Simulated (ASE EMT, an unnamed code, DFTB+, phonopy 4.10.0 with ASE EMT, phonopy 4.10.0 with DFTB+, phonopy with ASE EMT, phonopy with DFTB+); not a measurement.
# CuPd (Skaergaardite): a ladder of cost for phonons, part 2 of 3

Aim: how near do cheap force models come to DFT for the phonons of CuPd (Skaergaardite)?

unnamed code; DFT PBEsol, scalar-relativistic, plane waves, PAW (first level; the others are named where they enter).

So far, highest frequency (cm⁻¹): step 7 (force constants by phonopy, DFTB+ GFN1-xTB) 245.

The database entry behind the starting cell differs from later determinations by our own check (about 0.35 % long), so it need not match the best structure at ambient conditions.

## Step 11: Displaced cells, DFTB+ IPEA1-xTB

Extended tight binding keeps a minimal basis and fitted matrix elements, to save cost against DFT; its parameters were fitted to molecules.

This step: IPEA1-xTB tight binding, periodic (DFTB+ 25.1).

File forces.py:

```python
import os
import numpy as np
from ase.io import read, write
from ase.units import Rydberg
from ase.calculators.dftb import Dftb
from glob import glob

def calculator(label):
    return Dftb(label=label, directory=label, kpts={'size': (4, 4, 4), 'gamma': True}, Hamiltonian_='xTB', Hamiltonian_Method='IPEA1-xTB', Hamiltonian_SCCTolerance=1e-8, Hamiltonian_MaxSCCIterations=200, Hamiltonian_Filling='Fermi { Temperature [K] = 1160 }', Hamiltonian_Mixer='Broyden { MixingParameter = 0.1 }')

forces = []
for name in sorted(glob('POSCAR-*')):
    atoms = read(name, format='vasp')
    atoms.calc = calculator(name.replace('POSCAR', 'disp'))
    forces.append(atoms.get_forces())
    print(name, 'energy', round(atoms.get_potential_energy(), 6), 'eV  largest force', round(float(abs(forces[-1]).max()), 5), 'eV/A', flush=True)
np.save('forces.npy', np.array(forces))
```

File POSCAR:

```
Cu Pd
 1.0000000000000000
     2.9611879797152127   -0.0000000000000000   -0.0000000000000000
    -0.0000000000000000    2.9611879797152127    0.0000000000000000
    -0.0000000000000000    0.0000000000000000    2.9611879797152127
 Cu  Pd 
   1   1
Direct
 -0.0000000000000000  0.0000000000000000  0.0000000000000000
  0.4999999999999999  0.4999999999999999  0.4999999999999999
```

File displace.py:

```python
import phonopy
from phonopy.interface.calculator import read_crystal_structure, write_supercells_with_displacements
cell, info = read_crystal_structure('POSCAR', interface_mode='vasp')
ph = phonopy.Phonopy(cell, supercell_matrix=[3, 3, 3], primitive_matrix='P')
ph.generate_displacements(distance=0.02)
write_supercells_with_displacements('vasp', ph.supercell, ph.supercells_with_displacements)
ph.save('phonopy_disp.yaml')
print(len(ph.supercells_with_displacements), 'displaced supercells of', len(ph.supercell), 'atoms')
```

Command:

```sh
> python displace.py
> OMP_NUM_THREADS=2 python forces.py
```

The largest force components lie between 0.25 and 0.28 eV/Å.

## Step 12: Force constants by phonopy, DFTB+ IPEA1-xTB

File phonons.py:

```python
import numpy as np
import phonopy

ph = phonopy.load('phonopy_disp.yaml', produce_fc=False, is_nac=False)
f = np.load('forces.npy')
ph.forces = f - f.mean(axis=1, keepdims=True)
ph.produce_force_constants()
ph.symmetrize_force_constants()
ph.run_mesh([3, 3, 3], is_gamma_center=True)
m = ph.get_mesh_dict()
for q, w, x in zip(m['qpoints'], m['weights'], m['frequencies']):
    print('q', np.round(q, 4), 'weight', w, 'THz', np.round(x, 3))
ph.run_mesh([15, 15, 15], is_gamma_center=True)
ph.run_thermal_properties(temperatures=[100, 300], cutoff_frequency=0.05)
for t, F, S, C in zip(*ph.thermal_properties.thermal_properties):
    print(f'T {t:.0f} K  F {F:.3f} kJ/mol  S {S:.3f} J/K/mol  Cv {C:.3f} J/K/mol')
```

Command:

```sh
> python phonons.py
```

Numbers from this step:

```yaml
mean_frequency: 198.8 cm⁻¹
debye_temperature_second_moment: 394 K
logarithmic_mean_frequency: 182.4 cm⁻¹
highest_optical_zone_centre_mode_no_lo_to_term: 288.2 cm⁻¹
lowest_optical_zone_centre_mode: 288.2 cm⁻¹
lowest_mode_on_the_q_mesh_acoustic_ones_at_the_zone_centre_apart: 72.79 cm⁻¹
zero_point_energy_per_atom: 36.96 meV
heat_capacity_at_300_k: 22.94 J/(mol atoms K)
vibrational_entropy_at_300_k: 29.33 J/(mol atoms K)
```

No LO-TO term; unit eigenvectors of the mass-weighted matrix. The modes at Γ (shares of kinetic energy by element, %):

| mode | frequency (cm⁻¹) | symmetry | Cu % | Pd % |
| --- | --- | --- | --- | --- |
| 1 | 0.0 | T1u | 37 | 63 |
| 2 | 0.0 | T1u | 37 | 63 |
| 3 | 0.0 | T1u | 37 | 63 |
| 4 | 288.2 | T1u | 63 | 37 |
| 5 | 288.2 | T1u | 63 | 37 |
| 6 | 288.2 | T1u | 63 | 37 |

Frequencies (cm⁻¹) at each irreducible wavevector; negative means imaginary. Frequencies by wavevector:

| q (fractions) | star | mode 1 | mode 2 | mode 3 | mode 4 | mode 5 | mode 6 |
| --- | --- | --- | --- | --- | --- | --- | --- |
| 0 0 0 | 1 | 0 | 0 | 0 | 288.2 | 288.2 | 288.2 |
| 0.3333 0 0 | 6 | 122.5 | 122.5 | 177.9 | 250 | 250 | 266.1 |
| 0.3333 0.3333 0 | 12 | 72.79 | 145.9 | 161.3 | 237.7 | 276 | 301.4 |
| 0.3333 0.3333 0.3333 | 8 | 138.1 | 143.6 | 143.6 | 256.7 | 256.7 | 280.1 |

Phonopy, no LO-TO term. Phonon branches along the path, in cm⁻¹:

| point | branch 1 | branch 2 | branch 3 | branch 4 | branch 5 | branch 6 |
| --- | --- | --- | --- | --- | --- | --- |
| Γ | 0 | 0 | 0 | 288 | 288 | 288 |
| halfway | 92 | 92 | 142 | 266 | 266 | 275 |
| X | 163 | 163 | 217 | 222 | 222 | 248 |
| halfway | 114 | 130 | 169 | 230 | 286 | 286 |
| M | 68 | 68 | 175 | 237 | 311 | 311 |
| halfway | 64 | 132 | 192 | 237 | 251 | 296 |
| Γ | 0 | 0 | 0 | 288 | 288 | 288 |
| halfway | 115 | 115 | 166 | 264 | 270 | 270 |
| R | 187 | 187 | 187 | 224 | 224 | 224 |
| halfway | 115 | 134 | 180 | 221 | 282 | 287 |
| X | 163 | 163 | 217 | 222 | 222 | 248 |
| jump to R | 187 | 187 | 187 | 224 | 224 | 224 |
| halfway | 120 | 120 | 181 | 231 | 281 | 281 |
| M | 68 | 68 | 175 | 237 | 311 | 311 |

The phonon density of states has structure finer than the step of the table below, so its rows give means over 10 cm⁻¹, whole bins alone (the curve runs from -10 to 330 cm⁻¹). Peaks (cm⁻¹: height): Cu 107.6: 0.011, 233.8: 0.0516, 287.2: 0.0431; Pd 107.6: 0.0188, 139.7: 0.0211, 173.9: 0.0356, 287.2: 0.0265.

Phonopy on the run's constants, 19x19x19 mesh, Gaussian sigma 2.4 cm-1. Phonon density of states against wavenumber; means over each step; values in 1/cm⁻¹/cell:

| wavenumber (cm⁻¹) | Cu | Pd |
| --- | --- | --- |
| 0 | 1.5e-5 | 2.6e-5 |
| 10 | 5.7e-5 | 9.4e-5 |
| 20 | 1.8e-4 | 3.0e-4 |
| 30 | 4.9e-4 | 8.2e-4 |
| 40 | 7.2e-4 | 0.00122 |
| 50 | 0.00112 | 0.00191 |
| 60 | 0.00168 | 0.00287 |
| 70 | 0.00382 | 0.00604 |
| 80 | 0.00666 | 0.0104 |
| 90 | 0.00705 | 0.0113 |
| 100 | 0.00747 | 0.0126 |
| 110 | 0.00915 | 0.0160 |
| 120 | 0.00773 | 0.0147 |
| 130 | 0.00798 | 0.0157 |
| 140 | 0.00845 | 0.0184 |
| 150 | 0.00563 | 0.0157 |
| 160 | 0.00517 | 0.0199 |
| 170 | 0.00430 | 0.0306 |
| 180 | 0.00255 | 0.0234 |
| 190 | 0.00141 | 0.0129 |
| 200 | 4.5e-4 | 0.00276 |
| 210 | 6.3e-5 | 2.1e-4 |
| 220 | 0.00888 | 3.1e-4 |
| 230 | 0.0385 | 0.00268 |
| 240 | 0.0330 | 0.00531 |
| 250 | 0.0186 | 0.00617 |
| 260 | 0.0173 | 0.00728 |
| 270 | 0.0203 | 0.0101 |
| 280 | 0.0323 | 0.0184 |
| 290 | 0.0332 | 0.0209 |
| 300 | 0.0127 | 0.00886 |
| 310 | 0.00301 | 0.00224 |
| 320 | 1.4e-5 | 1.2e-5 |

Harmonic thermodynamic functions per atom, summed by phonopy over a mesh off the zone centre; melting is ignored. Thermodynamic functions:

| T (K) | F_vib (meV/atom) | S (J/mol-atom/K) | C_V (J/mol-atom/K) |
| --- | --- | --- | --- |
| 0 | 36.96 | 0 | 0 |
| 50 | 36.67 | 2.079 | 4.957 |
| 100 | 34.06 | 8.282 | 13.44 |
| 200 | 18.9 | 20.41 | 20.8 |
| 300 | -7.11 | 29.33 | 22.94 |
| 400 | -41.14 | 36.06 | 23.78 |
| 500 | -81.38 | 41.41 | 24.19 |
| 600 | -126.7 | 45.85 | 24.42 |
| 700 | -176.2 | 49.62 | 24.55 |
| 800 | -229.3 | 52.91 | 24.64 |
| 900 | -285.7 | 55.81 | 24.71 |
| 1000 | -344.9 | 58.42 | 24.75 |

The highest mode goes from 245 cm⁻¹ in the first level to 311 cm⁻¹ in the same cell, which was relaxed with PBEsol and not with IPEA1-xTB.

## Step 13: The two compared: unnamed-code PBEsol and DFTB+ IPEA1-xTB

Modes are paired by rank here, not by symmetry.

Numbers from this step:

- root-mean-square difference: 44.84 cm⁻¹
- largest difference: 63.96 cm⁻¹
- root-mean-square difference on the path: 40.9 cm⁻¹
- largest difference on the path: 66.3 cm⁻¹

The 12 of 21 modes that differ most. Frequencies side by side:

| q (reciprocal lattice) | mode | unnamed-code PBEsol (cm⁻¹) | DFTB+ IPEA1-xTB (cm⁻¹) |
| --- | --- | --- | --- |
| 0 0 0 | 4 | 224.2 | 288.2 |
| 0 0 0 | 5 | 224.2 | 288.2 |
| 0 0 0 | 6 | 224.2 | 288.2 |
| 0 0 0.3333 | 4 | 202.8 | 250 |
| 0 0 0.3333 | 5 | 202.8 | 250 |
| 0 0 0.3333 | 6 | 215.9 | 266.1 |
| 0 0.3333 0.3333 | 4 | 190.4 | 237.7 |
| 0 0.3333 0.3333 | 5 | 220.3 | 276 |
| 0 0.3333 0.3333 | 6 | 239.2 | 301.4 |
| 0.3333 0.3333 0.3333 | 4 | 209.7 | 256.7 |
| 0.3333 0.3333 0.3333 | 5 | 209.7 | 256.7 |
| 0.3333 0.3333 0.3333 | 6 | 221.6 | 280.1 |

Lines: unnamed-code PBEsol. The phonon branches at the labelled points (cm⁻¹):

| point | branch 1 | branch 2 | branch 3 | branch 4 | branch 5 | branch 6 |
| --- | --- | --- | --- | --- | --- | --- |
| Γ | 0 | 0 | 0 | 224 | 224 | 224 |
| halfway | 86 | 86 | 111 | 212 | 212 | 221 |
| X | 136 | 136 | 178 | 189 | 189 | 201 |
| halfway | 94 | 109 | 134 | 186 | 227 | 230 |
| M | 48 | 48 | 133 | 183 | 245 | 245 |
| halfway | 36 | 108 | 158 | 195 | 202 | 234 |
| Γ | 0 | 0 | 0 | 224 | 224 | 224 |
| halfway | 96 | 96 | 132 | 209 | 218 | 218 |
| R | 162 | 162 | 162 | 187 | 187 | 187 |
| halfway | 91 | 104 | 150 | 188 | 224 | 227 |
| X | 136 | 136 | 178 | 189 | 189 | 201 |
| R | 162 | 162 | 162 | 187 | 187 | 187 |
| halfway | 102 | 102 | 148 | 185 | 226 | 226 |
| M | 48 | 48 | 133 | 183 | 245 | 245 |

The same for DFTB+ IPEA1-xTB:

| point | branch 1 | branch 2 | branch 3 | branch 4 | branch 5 | branch 6 |
| --- | --- | --- | --- | --- | --- | --- |
| Γ | 0 | 0 | 0 | 288 | 288 | 288 |
| X | 163 | 163 | 217 | 222 | 222 | 248 |
| M | 68 | 68 | 175 | 237 | 311 | 311 |
| Γ | 0 | 0 | 0 | 288 | 288 | 288 |
| R | 187 | 187 | 187 | 224 | 224 | 224 |
| X | 163 | 163 | 217 | 222 | 222 | 248 |
| R | 187 | 187 | 187 | 224 | 224 | 224 |
| M | 68 | 68 | 175 | 237 | 311 | 311 |

Differences on the mesh leave out the acoustic modes at Γ and count each listed wavevector once.

The largest difference on the solved modes is 64.0 cm⁻¹, 26 % of the first level's highest frequency, between 224 and 288 cm⁻¹ as paired by rank.

## Step 14: Relaxing the cell, ASE EMT EMT

A level has its own equilibrium cell, which is sought here; levels that aren't relaxed below take the first one's cell. A fitted potential has no electrons, so forces cost next to nothing and the supercell can be larger; its curvature is only as good as its fit.

This step: effective-medium theory potential (ASE EMT 3.29).

File relax.py:

```python
import os
import numpy as np
from ase.io import read, write
from ase.units import Rydberg
from ase.calculators.emt import EMT
from ase.constraints import FixSymmetry
from ase.optimize import BFGS
from ase.filters import FrechetCellFilter

def calculator(label):
    return EMT()

atoms = read('POSCAR')
atoms.set_constraint(FixSymmetry(atoms))
atoms.calc = calculator('relax')
opt = BFGS(FrechetCellFilter(atoms), trajectory='relax.traj')
if not opt.run(fmax=0.002, steps=60):
    raise RuntimeError('relaxation not converged')
print('cell', atoms.cell.cellpar().round(4), 'volume per atom', round(atoms.get_volume() / len(atoms), 4))
atoms.set_constraint()
if not os.environ.get('OMPI_COMM_WORLD_RANK', '0').strip('0'):
    write('POSCAR_relaxed', atoms, format='vasp', direct=True, parallel=False)
```

POSCAR is that of step 11.

Command:

```sh
> python relax.py
```

Relaxation path:

| step | energy less that of the first step (eV) | volume (Å³) |
| --- | --- | --- |
| 1 | 0.0000 | 25.97 |
| 2 | -0.0008 | 26.05 |
| 3 | -0.0016 | 26.26 |

| conventional cell, symmetrised | before | after | change |
| --- | --- | --- | --- |
| a (Å) | 2.961 | 2.972 | +0.4 % |
| b (Å) | 2.961 | 2.972 | +0.4 % |
| c (Å) | 2.961 | 2.972 | +0.4 % |
| volume (Å³/atom) | 12.98 | 13.13 | +1.1 % |

Final coordinates:

```xyz
2
Lattice="2.9723 0.0000 0.0000 0.0000 2.9723 0.0000 0.0000 0.0000 2.9723" Properties=species:S:1:pos:R:3 pbc="T T T"
Cu    0.0000    0.0000    0.0000
Pd    1.4862    1.4862    1.4862
```

Worked out from the results:

| Item | Value |
| --- | --- |
| volume per atom | 13.13 Å³ |

Its volume is 1.1 % above that of the first level.

## Step 15: Forces on displaced supercells, ASE EMT EMT (own cell)

File forces.py:

```python
import os
import numpy as np
from ase.io import read, write
from ase.units import Rydberg
from ase.calculators.emt import EMT
from glob import glob

def calculator(label):
    return EMT()

forces = []
for name in sorted(glob('POSCAR-*')):
    atoms = read(name, format='vasp')
    atoms.calc = calculator(name.replace('POSCAR', 'disp'))
    forces.append(atoms.get_forces())
    print(name, 'energy', round(atoms.get_potential_energy(), 6), 'eV  largest force', round(float(abs(forces[-1]).max()), 5), 'eV/A', flush=True)
np.save('forces.npy', np.array(forces))
```

File POSCAR:

```
Cu Pd
 1.0000000000000000
     2.9723478999999977    0.0000000000000000    0.0000000000000000
     0.0000000000000000    2.9723478999999977    0.0000000000000000
     0.0000000000000000    0.0000000000000000    2.9723478999999977
 Cu  Pd 
   1   1
Direct
  0.0000000000000000  0.0000000000000000  0.0000000000000000
  0.5000000000000000  0.5000000000000000  0.5000000000000000
```

displace.py is that of step 11.

Command:

```sh
> python displace.py
> python forces.py
```

The largest force components lie between 0.15 and 0.16 eV/Å.

## Step 16: Force constants by phonopy, ASE EMT EMT (own cell)

phonons.py is that of step 12.

Command:

```sh
> python phonons.py
```

Numbers from this step:

```yaml
share_of_modes_beyond_3i_cm_minus1_on_the_dense_interpolated_mesh: 0.0099
lowest_frequency_on_the_path: -35.80 cm⁻¹
highest_optical_zone_centre_mode_no_lo_to_term: 224.8 cm⁻¹
lowest_optical_zone_centre_mode: 224.8 cm⁻¹
lowest_mode_on_the_q_mesh_acoustic_ones_at_the_zone_centre_apart: -26.04 cm⁻¹
```

No LO-TO term; unit eigenvectors of the mass-weighted matrix. The modes at Γ (shares of kinetic energy by element, %):

| mode | frequency (cm⁻¹) | symmetry | Cu % | Pd % |
| --- | --- | --- | --- | --- |
| 1 | 0.0 | T1u | 37 | 63 |
| 2 | 0.0 | T1u | 37 | 63 |
| 3 | 0.0 | T1u | 37 | 63 |
| 4 | 224.8 | T1u | 63 | 37 |
| 5 | 224.8 | T1u | 63 | 37 |
| 6 | 224.8 | T1u | 63 | 37 |

Frequencies (cm⁻¹) at each irreducible wavevector; negative means imaginary. Frequencies by wavevector:

| q (fractions) | star | mode 1 | mode 2 | mode 3 | mode 4 | mode 5 | mode 6 |
| --- | --- | --- | --- | --- | --- | --- | --- |
| 0 0 0 | 1 | 0 | 0 | 0 | 224.8 | 224.8 | 224.8 |
| 0.3333 0 0 | 6 | 107.9 | 107.9 | 122.8 | 198.4 | 198.4 | 203.8 |
| 0.3333 0.3333 0 | 12 | -26.04 | 107.6 | 128.9 | 186.1 | 207.8 | 230.6 |
| 0.3333 0.3333 0.3333 | 8 | 92.08 | 112.9 | 112.9 | 203.1 | 203.1 | 213.2 |

The thermal lines of the log leave the imaginary modes out and are not taken as results.

The highest mode goes from 245 cm⁻¹ in the first level to 233 cm⁻¹, in a cell 1.1 % larger, which alone would push it that way. An imaginary mode of 26i cm⁻¹ appears.

## Step 17: The two compared: unnamed-code PBEsol and ASE EMT  (own cell)

Worked out from the results:

```
root-mean-square difference             : 17.77 cm⁻¹
largest difference                      : 70.03 cm⁻¹
root-mean-square difference on the path : 19.3 cm⁻¹
largest difference on the path          : 83.3 cm⁻¹
```

The 12 of 21 modes that differ most. Frequencies side by side:

| q (reciprocal lattice) | mode | unnamed-code PBEsol (cm⁻¹) | ASE EMT  (own cell) (cm⁻¹) |
| --- | --- | --- | --- |
| 0 0 0.3333 | 3 | 141.5 | 122.8 |
| 0 0 0.3333 | 6 | 215.9 | 203.8 |
| 0 0.3333 0.3333 | 1 | 43.99 | -26.04 |
| 0 0.3333 0.3333 | 2 | 125.9 | 107.6 |
| 0 0.3333 0.3333 | 5 | 220.3 | 207.8 |
| 0 0.3333 0.3333 | 6 | 239.2 | 230.6 |
| 0.3333 0.3333 0.3333 | 1 | 105.2 | 92.08 |
| 0.3333 0.3333 0.3333 | 2 | 124.2 | 112.9 |
| 0.3333 0.3333 0.3333 | 3 | 124.2 | 112.9 |
| 0.3333 0.3333 0.3333 | 4 | 209.7 | 203.1 |
| 0.3333 0.3333 0.3333 | 5 | 209.7 | 203.1 |
| 0.3333 0.3333 0.3333 | 6 | 221.6 | 213.2 |

Lines: unnamed-code PBEsol. The phonon branches at the labelled points (cm⁻¹):

| point | branch 1 | branch 2 | branch 3 | branch 4 | branch 5 | branch 6 |
| --- | --- | --- | --- | --- | --- | --- |
| Γ | 0 | 0 | 0 | 224 | 224 | 224 |
| halfway | 86 | 86 | 111 | 212 | 212 | 221 |
| X | 136 | 136 | 178 | 189 | 189 | 201 |
| halfway | 94 | 109 | 134 | 186 | 227 | 230 |
| M | 48 | 48 | 133 | 183 | 245 | 245 |
| halfway | 36 | 108 | 158 | 195 | 202 | 234 |
| Γ | 0 | 0 | 0 | 224 | 224 | 224 |
| halfway | 96 | 96 | 132 | 209 | 218 | 218 |
| R | 162 | 162 | 162 | 187 | 187 | 187 |
| halfway | 91 | 104 | 150 | 188 | 224 | 227 |
| X | 136 | 136 | 178 | 189 | 189 | 201 |
| R | 162 | 162 | 162 | 187 | 187 | 187 |
| halfway | 102 | 102 | 148 | 185 | 226 | 226 |
| M | 48 | 48 | 133 | 183 | 245 | 245 |

The same for ASE EMT  (own cell):

| point | branch 1 | branch 2 | branch 3 | branch 4 | branch 5 | branch 6 |
| --- | --- | --- | --- | --- | --- | --- |
| Γ | 0 | 0 | 0 | 225 | 225 | 225 |
| X | 138 | 138 | 152 | 179 | 179 | 188 |
| M | -36 | -36 | 138 | 180 | 233 | 233 |
| Γ | 0 | 0 | 0 | 225 | 225 | 225 |
| R | 152 | 152 | 152 | 181 | 181 | 181 |
| X | 138 | 138 | 152 | 179 | 179 | 188 |
| R | 152 | 152 | 152 | 181 | 181 | 181 |
| M | -36 | -36 | 138 | 180 | 233 | 233 |

Differences on the mesh leave out the acoustic modes at Γ and count each listed wavevector once.

The largest difference on the solved modes is 70.0 cm⁻¹, 29 % of the first level's highest frequency, between 44 and 26i cm⁻¹ as paired by rank.

## Step 18: Displaced cells, ASE EMT EMT

forces.py is that of step 15.

File POSCAR:

```
Cu Pd
 1.0000000000000000
     2.9611879797152127   -0.0000000000000000   -0.0000000000000000
    -0.0000000000000000    2.9611879797152127    0.0000000000000000
    -0.0000000000000000    0.0000000000000000    2.9611879797152127
 Cu  Pd 
   1   1
Direct
 -0.0000000000000000  0.0000000000000000  0.0000000000000000
  0.4999999999999999  0.4999999999999999  0.4999999999999999
```

displace.py is that of step 15.

Command:

```sh
> python displace.py
> python forces.py
```

The largest force components lie between 0.16 and 0.17 eV/Å.

(Continued in part 3 of 3.)

[Host names and launcher messages were left out of these logs when they were recorded.]

[Logs are printed without paths, hosts, clocks, repeated set-up lines and the standing remarks that a program may print on its own settings, such as how far it seeks lower states.]

[Hosts, paths, dates, database ids (printed as entryN), source tags and the programs' standing remarks are cut or masked in the printed files.]
